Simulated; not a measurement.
## CrTe2: which magnetic order is lowest

Wanted: the moments of CrTe2 and the energy of each order that was tried.

Main program and level: unnamed code; PBEsol with U = 3.5 eV on Cr d; plane-wave spin-polarised DFT, collinear, default PAW files, self-consistent single point.

## 1. Starting point

Symmetry: P-3m1, No. 164, trigonal system. Conventional cell: a = 3.863 Å, b = 3.863 Å, c = 6.200 Å, α = 90.00°, β = 90.00°, γ = 120.00°. Nearest to Cr lie 6 Te at 2.71 Å. Nearest to Te lie 3 Cr at 2.71 Å. Farther neighbours and most contacts between anions are not listed.

## 2. Start 1: ferro +

The density is converged from the given moments; the state reached depends on that start.

All moments start parallel, the simplest order.

The input, input.yaml:

```yaml
crystal:
  lattice:
    - [3.8632595901, 0.0, 0.0]
    - [-1.9316297951, 3.3456809465, 0.0]
    - [0.0, 0.0, 6.1995532122]
  atoms:
    - { symbol: Cr, position: [0.0, 0.0, 0.5], spin: 3.0 }
    - { symbol: Te, position: [0.33333333, 0.66666667, 0.25212453] }
    - { symbol: Te, position: [0.66666667, 0.33333333, 0.74787547] }
magnetization:
  spin_polarized: true
kpoints:
  mp_grid: { grid: [10, 10, 6] }
hamiltonian:
  xc: pbesol
  hubbard: { sites: [{ species: Cr, l: d, u_eff: 3.5 }] }
scf:
  occupations: { method: fermi_dirac, width: 0.05 }
checkpoint:
  write: ground.run
  compress: false
  write_wavefunctions: false
  write_every: 100000
```

Launch:

```sh
$ dft run input.yaml --threads 2 --pin off --max-ram 5120MiB --backend cpu --events-out ev --progress --plain --runs-dir out
```

Numbers of over 12 decimals in the logs are rounded to 6 here.

Log:

```text
Cr: projections on atomic orbitals take those of the free atom [Ne] 3s2 3p6 3d5 4s1, of charge +0.00 (hamiltonian.pseudopotentials.projection_atoms); the dataset's partial waves leave at most 7.0e-7 of an orbital's norm unspanned inside its sphere
Te: projections on atomic orbitals take those of the free atom [Kr] 4d10 5s2 5p4, of charge +0.00 (hamiltonian.pseudopotentials.projection_atoms); the dataset's partial waves leave at most 7.8e-6 of an orbital's norm unspanned inside its sphere
Engine: dft, aarch64-unknown-linux-gnu
Pseudopotentials: kind: paw
Pseudopotential: Cr, paw, valence charge 14, recommended cutoff 420 eV (normal), Cr.paw
Pseudopotential: Te, paw, valence charge 16, recommended cutoff 420 eV (normal), Te.paw
Functional definition: PBEsol
  exchange = pbesol_x
  correlation = pbesol_c
Crystal: 3 atoms, lattice volume = 80.131 Å³
Basis set: ecut = 420 eV, 1557 PW (Γ)
Bands: 30, of which v1, the nominal top of the filled ones, is band 23 counted from 1 (22 counted from 0)
Symmetry: 12 space group operations
Space group: P-3m1 (ITA 164), of the structure as read, at distance tolerance 4.3e-5 Å
Magnetic group: BNS 164.85 (UNI 1315), of the structure as read, at distance tolerance 4.3e-5 Å
k-points: 72 of 600
Non-local potential: Cr, projectors of the file, l = 0: 3, l = 1: 2, l = 2: 3, l = 3: 1
Non-local potential: Te, projectors of the file, l = 0: 2, l = 1: 2, l = 2: 2, l = 3: 2
PAW form: soft (Blöchl's): semilocal exchange-correlation on the pseudo side does not see the compensation charge
PAW frozen core: Cr, regenerated for the run's functional, and the local potential with it (the file was generated under x = pbe(κ = 0.804, μ = 0.219515), c = pbe(β = 0.066725))
PAW frozen core: Te, regenerated for the run's functional, and the local potential with it (the file was generated under x = pbe(κ = 0.804, μ = 0.219515), c = pbe(β = 0.066725))
PAW one-centre angular grid: Cr, 590 points (default); XC on 64 Gauss nodes
PAW one-centre angular grid: Te, 590 points (default); XC on 64 Gauss nodes
Initial density: superposition of atomic densities (chi_scale 0.1, normalization cell)
Starting moments: Σ|m| = 3 μB on 1 of 3 sites
Initial wavefunctions: pseudopotential atomic-orbital guess
Functional: x = pbesol(κ = 0.804, μ = 0.123457), c = pbesol(β = 0.046)
SCF iter   1: F=—  HF=-17150.812817 eV  |F-HF|=—  |Δ(HF+E_count)|=         —  Δρ=6.96e-2 (↑6.96e-2 ↓3.24e-2)  dr2=8.81e0  dr2_m=5.13e-1  M=2.314 μB ∫|m|=3.498 μB  β_m=0.30  ethr=3.10e-3  ⟨swp⟩=6.5  Hψ=18630  notcnv=0
preconditioner: auto → Kerker (q_TF=auto, 2.487 Å⁻¹)  [metal: Δε(μ)=0.011 eV  Ē_g=8.614 eV  σ=0.050 eV  W_gap=0.05  n_scr=22 (ndim 8)  ℏωp=17.6 eV  f_vac=0.011  D(μ)=2.25/eV (n_scr^D=22)]
spin=Collinear: Kerker preconditioning applied to the charge; magnetization (m = ρ↑ − ρ↓) channel mixes plain (no charge-response kernel on spin).
SCF iter   2: F=—  HF=-17150.111153 eV  |F-HF|=—  |Δ(HF+E_count)|=   7.02e-1  Δρ=2.03e-2 (↑2.03e-2 ↓1.84e-2)  dr2=4.03e-1  dr2_m=2.06e-1  M=2.871 μB ∫|m|=4.110 μB  β_m=1.00  ethr=3.10e-3  ⟨swp⟩=3.0  Hψ=9967  notcnv=0  defer=224
SCF iter   3: F=—  HF=-17150.312040 eV  |F-HF|=—  |Δ(HF+E_count)|=   2.01e-1  Δρ=7.64e-3 (↑7.64e-3 ↓7.18e-3)  dr2=2.31e-1  dr2_m=5.02e-3  M=2.814 μB ∫|m|=4.345 μB  β_m=1.00  ethr=8.77e-4  ⟨swp⟩=2.3  Hψ=6435  notcnv=0  defer=215
SCF iter   4: F=—  HF=-17150.370498 eV  |F-HF|=—  |Δ(HF+E_count)|=   5.85e-2  Δρ=4.07e-3 (↑4.07e-3 ↓2.79e-3)  dr2=3.40e-2  dr2_m=8.52e-4  M=2.787 μB ∫|m|=4.410 μB  β_m=0.30  ethr=5.03e-4  ⟨swp⟩=2.6  Hψ=8332  notcnv=0  defer=214
Mixer restart at iter 4: flushing history
spin-set hold released at iteration 4 (site moments contracting): the magnetisation degrees of freedom join the quasi-Newton model from the next iteration; the mixer history was flushed
SCF iter   5: F=—  HF=-17150.420043 eV  |F-HF|=—  |Δ(HF+E_count)|=   4.95e-2  Δρ=2.81e-3 (↑2.81e-3 ↓1.30e-3)  dr2=2.75e-2  dr2_m=2.04e-3  M=2.814 μB ∫|m|=4.449 μB  β_m=0.52  ethr=7.40e-5  ⟨swp⟩=2.1  Hψ=8108  notcnv=0  defer=214
SCF iter   6: F=—  HF=-17150.465046 eV  |F-HF|=—  |Δ(HF+E_count)|=   4.50e-2  Δρ=1.85e-3 (↑1.85e-3 ↓8.79e-4)  dr2=1.50e-2  dr2_m=8.68e-4  M=2.820 μB ∫|m|=4.459 μB  β_m=0.76  ethr=5.99e-5  ⟨swp⟩=1.5  Hψ=4839  notcnv=0  defer=214
SCF iter   7: F=—  HF=-17150.479588 eV  |F-HF|=—  |Δ(HF+E_count)|=   1.45e-2  Δρ=6.49e-4 (↑6.49e-4 ↓4.06e-4)  dr2=1.92e-3  dr2_m=2.31e-5  M=2.822 μB ∫|m|=4.462 μB  β_m=0.88  ethr=3.25e-5  ⟨swp⟩=2.0  Hψ=5204  notcnv=0  defer=214
SCF iter   8: F=—  HF=-17150.479531 eV  |F-HF|=—  |Δ(HF+E_count)|=   5.70e-5  Δρ=1.66e-4 (↑1.66e-4 ↓1.36e-4)  dr2=2.63e-4  dr2_m=2.72e-6  M=2.824 μB ∫|m|=4.459 μB  β_m=0.90  ethr=4.17e-6  ⟨swp⟩=2.0  Hψ=5063  notcnv=0  defer=214
SCF iter   9: F=—  HF=-17150.479555 eV  |F-HF|=—  |Δ(HF+E_count)|=   2.39e-5  Δρ=3.39e-4 (↑3.39e-4 ↓1.46e-4)  dr2=2.96e-4  dr2_m=8.31e-6  M=2.825 μB ∫|m|=4.459 μB  β_m=0.95  ethr=5.71e-7  ⟨swp⟩=2.5  Hψ=6357  notcnv=0  defer=214
[...]
SCF 1 converged in 13 iterations: F = -17150.479533 eV  dr2 = 1.14e-8
  greatest PAW one-centre occupation: 1.000 electrons in one spin orbital (limit 2), on the Cr atom at site 0 (counted from 0), in its partial waves of l = 0
Symmetry: 4 space group operations
k-points: 172 of 600
Initial density: read from a saved state, or passed on in memory by an earlier SCF of this step, an earlier step, the calling program or the single point that the run made first
Starting moments: Σ|m| = 3 μB on 1 of 3 sites; this step starts from the density that it was given
[...]
preconditioner: auto → Kerker (q_TF=auto, 2.487 Å⁻¹)  [metal: Δε(μ)=0.010 eV  Ē_g=8.669 eV  σ=0.050 eV  W_gap=0.05  n_scr=22 (ndim 8)  ℏωp=17.6 eV  f_vac=0.019  D(μ)=1.34/eV (n_scr^D=2)]
spin=Collinear: Kerker preconditioning applied to the charge; magnetization (m = ρ↑ − ρ↓) channel mixes plain (no charge-response kernel on spin).
SCF iter   2: F=—  HF=-17150.484338 eV  |F-HF|=—  |Δ(HF+E_count)|=         —  Δρ=5.02e-3 (↑5.02e-3 ↓1.10e-3)  dr2=3.35e-2  dr2_m=3.06e-3  M=2.841 μB ∫|m|=4.452 μB  ethr=2.17e-6  ⟨swp⟩=1.2  Hψ=47417  notcnv=0
SCF iter   3: F=—  HF=-17150.479481 eV  |F-HF|=—  |Δ(HF+E_count)|=   4.86e-3  Δρ=2.16e-4 (↑2.16e-4 ↓1.34e-4)  dr2=1.64e-5  dr2_m=1.99e-5  M=2.825 μB ∫|m|=4.447 μB  ethr=2.17e-6  ⟨swp⟩=1.0  Hψ=25231  notcnv=0
SCF iter   4: F=-17150.479533 eV  HF=-17150.479533 eV  |F-HF|=5.52e-9  |Δ(HF+E_count)|=   5.29e-5  Δρ=2.99e-6 (↑2.99e-6 ↓1.75e-6)  dr2=8.87e-9  dr2_m=1.52e-9  M=2.824 μB ∫|m|=4.458 μB  ethr=2.17e-10  ⟨swp⟩=2.8  Hψ=31530  notcnv=0
SCF iter   5: F=-17150.479533 eV  HF=-17150.479533 eV  |F-HF|=5.61e-9  |Δ(HF+E_count)|=  9.82e-11  Δρ=2.99e-6 (↑2.99e-6 ↓1.77e-6)  dr2=8.99e-9  dr2_m=1.53e-9  M=2.824 μB ∫|m|=4.458 μB  ethr=1.93e-11  ⟨swp⟩=1.2  Hψ=38999  notcnv=0
SCF 2 converged in 5 iterations: F = -17150.479533 eV  dr2 = 8.99e-9
SCF iter   1: F=—  HF=-17149.888767 eV  |F-HF|=—  |Δ(HF+E_count)|=         —  Δρ=1.83e-2 (↑1.83e-2 ↓4.27e-4)  dr2=2.69e-1  dr2_m=6.16e-2  M=2.773 μB ∫|m|=4.163 μB  ethr=2.17e-6  ⟨swp⟩=1.1  Hψ=72225  notcnv=0
preconditioner: auto → Kerker (q_TF=auto, 2.487 Å⁻¹)  [metal: Δε(μ)=0.008 eV  Ē_g=8.667 eV  σ=0.050 eV  W_gap=0.04  n_scr=22 (ndim 8)  ℏωp=17.6 eV  f_vac=0.019  D(μ)=1.49/eV (n_scr^D=2)]
spin=Collinear: Kerker preconditioning applied to the charge; magnetization (m = ρ↑ − ρ↓) channel mixes plain (no charge-response kernel on spin).
SCF iter   2: F=—  HF=-17150.481868 eV  |F-HF|=—  |Δ(HF+E_count)|=         —  Δρ=2.95e-3 (↑2.95e-3 ↓2.71e-3)  dr2=2.92e-2  dr2_m=6.68e-4  M=2.818 μB ∫|m|=4.373 μB  ethr=2.17e-6  ⟨swp⟩=1.1  Hψ=48220  notcnv=0
SCF iter   3: F=—  HF=-17150.479302 eV  |F-HF|=—  |Δ(HF+E_count)|=   2.57e-3  Δρ=6.47e-4 (↑6.47e-4 ↓3.11e-4)  dr2=2.93e-4  dr2_m=1.16e-4  M=2.825 μB ∫|m|=4.440 μB  ethr=2.17e-6  ⟨swp⟩=1.0  Hψ=31610  notcnv=0
SCF iter   4: F=—  HF=-17150.479533 eV  |F-HF|=—  |Δ(HF+E_count)|=   2.31e-4  Δρ=3.71e-5 (↑3.71e-5 ↓2.15e-5)  dr2=8.75e-7  dr2_m=4.04e-7  M=2.824 μB ∫|m|=4.456 μB  ethr=6.36e-7  ⟨swp⟩=1.0  Hψ=22016  notcnv=0
SCF iter   5: F=-17150.479533 eV  HF=-17150.479533 eV  |F-HF|=1.49e-9  |Δ(HF+E_count)|=   5.84e-7  Δρ=1.21e-6 (↑1.21e-6 ↓1.18e-6)  dr2=1.97e-9  dr2_m=3.53e-10  M=2.824 μB ∫|m|=4.457 μB  ethr=2.17e-10  ⟨swp⟩=1.6  Hψ=27680  notcnv=0
SCF iter   6: F=-17150.479533 eV  HF=-17150.479533 eV  |F-HF|=1.47e-9  |Δ(HF+E_count)|=  1.24e-10  Δρ=1.21e-6 (↑1.21e-6 ↓1.18e-6)  dr2=1.96e-9  dr2_m=3.61e-10  M=2.824 μB ∫|m|=4.457 μB  ethr=4.28e-12  ⟨swp⟩=1.2  Hψ=38720  notcnv=0
SCF 3 converged in 6 iterations: F = -17150.479533 eV  dr2 = 1.96e-9
an SCF from another whole filling of 1 corrected shell (1 electron), with 8 of the crystal's symmetry operations given up (172 k-points in place of 72), reached no lower state that the run goes on to. This is no proof of a minimum. Whole fillings of corrected shells: 2 of 2 tried, 0 with no close
SCF converged after 13 iterations
Magnetization: 2.8236 μB (24.4118 up, 21.5882 down)
Absolute magnetization: 4.4622 μB (∫|ρ↑−ρ↓|, with the PAW one-centre terms)
Spin contamination: 0.5497 ħ² per cell (⟨S²⟩ above its minimum at these occupations)
Per-site moments (μB) at R_I (Å): [(3.339117, 1.117291), (-0.242412, 1.117291), (-0.242412, 1.117291)]
Free energy (F): -17150.479533 eV
Harris-Foulkes:  -17150.479533 eV  (|F-HF|=2.73e-9)
Internal energy: -17150.468216 eV  (E = F + TS)
E sigma→0 (E₀):  -17150.473875 eV
Entropy (-TS):   -0.011317 eV (-3.772 meV/atom)
Fermi energy:    9.465294 eV
--- Per-component energies (eV) ---
  E_band       = -755.363258
  E_kinetic    = 704.340646
  E_local      = -4518.360930  (includes V_loc(G=0)·N_el)
  E_nonlocal   = -529.691860
  E_hartree    = 2491.731606
  E_xc         = -383.970238
  E_vxc        = -384.048146  (∫ρ·V_xc dr)
  E_hubbard    = 1.769896  (on-site DFT+U / exact-exchange correction)
  E_vhub       = -5.124716  (the Hubbard potential's part of the band-sum identity)
  E_paw        = -10341.285821  (= ΣΔE_a)
  E_vpaw       = -1005.939771  (= ΣTr[D̂ρ^β])
  E_aug_tail   = -0.000050  (compensation charges beyond the density's cutoff)
  E_ewald      = -4575.911095
  E_core_change = 0.909630  (= ΣΔE_core)
  E_smearing   = -0.011317  (= −TS)
  E_closure    = -0.000000  (closes the sum)
  Σ components = -17150.479533   (vs F -17150.479533, Δ=0.00e0)
Occupation matrices written to <dir>
```

Wall time 3.3 min (2 threads of Arm Neoverse V2, shared host); peak memory 2 GiB.

Site moment by atom:

```
atom  site moment (μB)
 Cr1              3.34
 Te2             -0.24
 Te3             -0.24
```

The run ends ferromagnetic, with moments up to 3.34 μB.

## 3. Start 2: antiferro q=(0,1/2,1/2) +−

Wavevectors q are in fractions of the reciprocal vectors of the first cell as typed.

Now an order with opposed moments, at the same cutoff and smearing.

The shells start from the occupation matrices of the lowest run so far, in the hope that the orders share one orbital state.

The cell is doubled to 6 atoms to hold this order.

The input, input.yaml:

```yaml
crystal:
  lattice:
    - [3.8632595901, 0.0, 0.0]
    - [-3.8632595902, 6.691361893, 0.0]
    - [-1.9316297951, 3.3456809465, 6.1995532122]
  atoms:
    - { symbol: Cr, position: [0.0, 0.75, 0.5], spin: 3.0 }
    - { symbol: Cr, position: [0.0, 0.25, 0.5], spin: -3.0 }
    - { symbol: Te, position: [0.33333333, 0.20727107, 0.25212453] }
    - { symbol: Te, position: [0.33333333, 0.70727107, 0.25212453] }
    - { symbol: Te, position: [0.66666667, 0.79272893, 0.74787547] }
    - { symbol: Te, position: [0.66666667, 0.29272893, 0.74787547] }
magnetization:
  spin_polarized: true
kpoints:
  mp_grid: { grid: [10, 5, 10] }
hamiltonian:
  xc: pbesol
  hubbard:
    occupation_matrices:
      a0_more:
        matrix:
          - [0.9764, 0.0, 0.0, 0.0, 0.0]
          - [0.0, 0.7769, 0.0, 0.0, 0.1321]
          - [0.0, 0.0, 0.7769, 0.1321, 0.0]
          - [0.0, 0.0, 0.1321, 0.8905, 0.0]
          - [0.0, 0.1321, 0.0, 0.0, 0.8905]
      a0_less:
        matrix:
          - [0.0527, 0.0, 0.0, 0.0, 0.0]
          - [0.0, 0.1776, 0.0, 0.0, -0.0878]
          - [0.0, 0.0, 0.1776, -0.0878, 0.0]
          - [0.0, 0.0, -0.0878, 0.1161, 0.0]
          - [0.0, -0.0878, 0.0, 0.0, 0.1161]
    sites:
      - { site: 0, l: d, u_eff: 3.5, starting_ns: [{ spin: up, occupation_matrix: a0_more }, { spin: down, occupation_matrix: a0_less }] }
      - { site: 1, l: d, u_eff: 3.5, starting_ns: [{ spin: up, occupation_matrix: a0_less }, { spin: down, occupation_matrix: a0_more }] }
scf:
  occupations: { method: fermi_dirac, width: 0.05 }
  lower_state_search: "off"
checkpoint:
  write: ground.run
  compress: false
  write_wavefunctions: false
  write_every: 100000
```

Log:

```text
[...]
Crystal: 6 atoms, lattice volume = 160.261 Å³
Basis set: ecut = 420 eV, 3105 PW (Γ)
Bands: 59, of which v1, the nominal top of the filled ones, is band 46 counted from 1 (45 counted from 0)
Symmetry: 4 space group operations
[...]
k-points: 141 of 500
[...]
Starting moments: Σ|m| = 6 μB on 2 of 6 sites
Starting magnetic order: antiferromagnet; a translation exchanges its spin sublattices: spin-degenerate at every k-point
[...]
SCF iter   1: F=—  HF=-34301.985885 eV  |F-HF|=—  |Δ(HF+E_count)|=         —  Δρ=5.05e-2 (↑5.05e-2 ↓5.05e-2)  dr2=1.52e1  dr2_m=8.34e-1  M=0.000 μB ∫|m|=6.566 μB  β_m=1.00  ethr=3.10e-3  ⟨swp⟩=6.1  Hψ=31430  notcnv=0  defer=160
[...]
SCF iter  13: F=-34300.777693 eV  HF=-34300.777693 eV  |F-HF|=4.29e-10  |Δ(HF+E_count)|=   6.22e-8  Δρ=1.13e-6 (↑1.13e-6 ↓1.13e-6)  dr2=1.09e-8  dr2_m=6.14e-11  M=0.000 μB ∫|m|=8.091 μB  ethr=1.09e-10  ⟨swp⟩=2.6  Hψ=15539  notcnv=0
SCF 1 converged in 13 iterations: F = -34300.777693 eV  dr2 = 1.09e-8
[...]
SCF converged after 13 iterations
Magnetization: 0.0000 μB (46.0000 up, 46.0000 down)
Absolute magnetization: 8.1104 μB (∫|ρ↑−ρ↓|, with the PAW one-centre terms)
[...]
Per-site moments (μB) at R_I (Å): [(3.299166, 1.117291), (-3.299166, 1.117291), (0.056484, 1.117291), (-0.056484, 1.117291), (-0.056484, 1.117291), (0.056484, 1.117291)]
Free energy (F): -34300.777693 eV
[...]
Internal energy: -34300.755283 eV  (E = F + TS)
E sigma→0 (E₀):  -34300.766488 eV
Entropy (-TS):   -0.022410 eV (-3.735 meV/atom)
Fermi energy:    9.488882 eV
[...]
--- Specified on-site occupations, and those of the state reported ---
  electrons in the specified blocks: 9.9026 specified, 9.8829 found
  site 1 (l=d) ↓: largest change of an orbital's occupation 0.0337; electrons 4.3112 specified, 4.2882 found; spectral distance 0.0329
  site 0 (l=d) ↑: largest change of an orbital's occupation 0.0337; electrons 4.3112 specified, 4.2882 found; spectral distance 0.0329
[...]
Occupation matrices written to <dir>
```

Run time: 38 s. Hardware: 2 threads; peak memory 1.9 GiB.

Site moment by atom:

| atom | site moment (μB) |
| --- | --- |
| Cr1 | 3.30 |
| Cr2 | -3.30 |
| Te3 | 0.06 |
| Te4 | -0.06 |
| Te5 | -0.06 |
| Te6 | 0.06 |

The run ends antiferromagnetic, with moments up to 3.30 μB, 30.2 meV an atom above the first run in free energy.

## 4. Start 3: antiferro q=(0,0,1/2) +−

The density is converged from the given moments; the state reached depends on that start.

The shells start from the occupation matrices of the lowest run so far, in the hope that the orders share one orbital state.

This order needs a doubled cell of 6 atoms.

This run holds the same structure in another cell (b 7.727 → 3.863 Å, c 7.305 → 12.399 Å, α 58.1 → 90.0°, β 105.3 → 90.0°).

input.yaml, the sections that differ from step 3:

```yaml
crystal:
  lattice:
    - [3.8632595901, 0.0, 0.0]
    - [-1.9316297951, 3.3456809465, 0.0]
    - [0.0, 0.0, 12.3991064244]
  atoms:
    - { symbol: Cr, position: [0.0, 0.0, 0.25], spin: 3.0 }
    - { symbol: Cr, position: [0.0, 0.0, 0.75], spin: -3.0 }
    - { symbol: Te, position: [0.33333333, 0.66666667, 0.126062265] }
    - { symbol: Te, position: [0.33333333, 0.66666667, 0.626062265] }
    - { symbol: Te, position: [0.66666667, 0.33333333, 0.373937735] }
    - { symbol: Te, position: [0.66666667, 0.33333333, 0.873937735] }
kpoints:
  mp_grid: { grid: [10, 10, 3] }
# magnetization, hamiltonian, scf, checkpoint: as in step 3
```

Log:

```text
[...]
Crystal: 6 atoms, lattice volume = 160.261 Å³
Basis set: ecut = 420 eV, 3125 PW (Γ)
Bands: 59, of which v1, the nominal top of the filled ones, is band 46 counted from 1 (45 counted from 0)
Symmetry: 12 space group operations
[...]
k-points: 36 of 300
[...]
Starting moments: Σ|m| = 6 μB on 2 of 6 sites
[...]
Free energy (F): -34301.016099 eV
[...]
Internal energy: -34300.987600 eV  (E = F + TS)
E sigma→0 (E₀):  -34301.001849 eV
Entropy (-TS):   -0.028499 eV (-4.750 meV/atom)
Fermi energy:    9.495434 eV
[...]
--- Specified on-site occupations, and those of the state reported ---
  electrons in the specified blocks: 9.9026 specified, 9.8891 found
[...]
Occupation matrices written to <dir>
[key lines of the parts left out:]
SCF converged after 13 iterations
Magnetization: 0.0000 μB (46.0000 up, 46.0000 down)
```

Elapsed: 11 s, on 2 threads; peak memory 0.82 GiB.

Site moment by atom:

```csv
atom,site moment (μB)
Cr1,3.40
Cr2,-3.40
Te3,-0.23
Te4,0.23
Te5,-0.23
Te6,0.23
```

The run ends antiferromagnetic, with moments up to 3.40 μB, 9.51 meV an atom below the first run in free energy.

## 5. Run 4 (antiferro q=(0,1/2,0) +−)

The shells start from the occupation matrices of the lowest run so far, in the hope that the orders share one orbital state.

The cell is doubled to 6 atoms to hold this order.

This run holds the same structure in another cell (b 3.863 → 7.727 Å, c 12.399 → 6.200 Å).

The input, input.yaml:

```yaml
crystal:
  lattice:
    - [3.8632595901, 0.0, 0.0]
    - [-3.8632595902, 6.691361893, 0.0]
    - [0.0, 0.0, 6.1995532122]
  atoms:
    - { symbol: Cr, position: [0.0, 0.0, 0.5], spin: 3.0 }
    - { symbol: Cr, position: [0.0, 0.5, 0.5], spin: -3.0 }
    - { symbol: Te, position: [0.33333333, 0.333333335, 0.25212453] }
    - { symbol: Te, position: [0.33333333, 0.833333335, 0.25212453] }
    - { symbol: Te, position: [0.66666667, 0.166666665, 0.74787547] }
    - { symbol: Te, position: [0.66666667, 0.666666665, 0.74787547] }
magnetization:
  spin_polarized: true
kpoints:
  mp_grid: { grid: [10, 5, 6] }
hamiltonian:
  xc: pbesol
  hubbard:
    occupation_matrices:
      a0_more:
        matrix:
          - [0.9774, 0.0, 0.0, 0.0, 0.0]
          - [0.0, 0.7876, 0.0, 0.0, 0.1267]
          - [0.0, 0.0, 0.7876, 0.1267, 0.0]
          - [0.0, 0.0, 0.1267, 0.8933, 0.0]
          - [0.0, 0.1267, 0.0, 0.0, 0.8933]
      a0_less:
        matrix:
          - [0.049, 0.0, 0.0, 0.0, 0.0]
          - [0.0, 0.1685, 0.0, 0.0, -0.0814]
          - [0.0, 0.0, 0.1685, -0.0814, 0.0]
          - [0.0, 0.0, -0.0814, 0.1096, 0.0]
          - [0.0, -0.0814, 0.0, 0.0, 0.1096]
    sites:
      - { site: 0, l: d, u_eff: 3.5, starting_ns: [{ spin: up, occupation_matrix: a0_more }, { spin: down, occupation_matrix: a0_less }] }
      - { site: 1, l: d, u_eff: 3.5, starting_ns: [{ spin: up, occupation_matrix: a0_less }, { spin: down, occupation_matrix: a0_more }] }
scf:
  occupations: { method: fermi_dirac, width: 0.05 }
  lower_state_search: "off"
checkpoint:
  write: ground.run
  compress: false
  write_wavefunctions: false
  write_every: 100000
```

Log:

```text
[...]
Crystal: 6 atoms, lattice volume = 160.261 Å³
Basis set: ecut = 420 eV, 3123 PW (Γ)
Bands: 59, of which v1, the nominal top of the filled ones, is band 46 counted from 1 (45 counted from 0)
Symmetry: 4 space group operations
[...]
k-points: 96 of 300
[...]
Starting moments: Σ|m| = 6 μB on 2 of 6 sites
[...]
Free energy (F): -34300.797524 eV
[...]
Internal energy: -34300.774228 eV  (E = F + TS)
E sigma→0 (E₀):  -34300.785876 eV
Entropy (-TS):   -0.023295 eV (-3.883 meV/atom)
Fermi energy:    9.489010 eV
[...]
--- Specified on-site occupations, and those of the state reported ---
  electrons in the specified blocks: 9.8888 specified, 9.8816 found
[...]
Occupation matrices written to <dir>
[key lines of the parts left out:]
SCF converged after 13 iterations
Magnetization: 0.0000 μB (46.0000 up, 46.0000 down)
```

Elapsed: 31 s, on 2 threads; peak memory 1.5 GiB; 61 s of CPU time.

The run ends antiferromagnetic, with moments up to 3.32 μB, 26.9 meV an atom above the first run in free energy.

(Continued in part 2 of 2.)

[Logs and program files are shortened in this print: banners, set-up blocks, solver, clock and traceback lines can be left out without a mark of their own.]

[Logs are printed without paths, hosts, clocks, repeated set-up lines and the standing remarks that a program may print on its own settings, such as how far it seeks lower states.]

[Hosts, paths, dates, database ids (printed as entryN), source tags and the programs' standing remarks are cut or masked in the printed files.]

[Where a cell is said to come from a database of computed structures, the database is the Materials Project.]
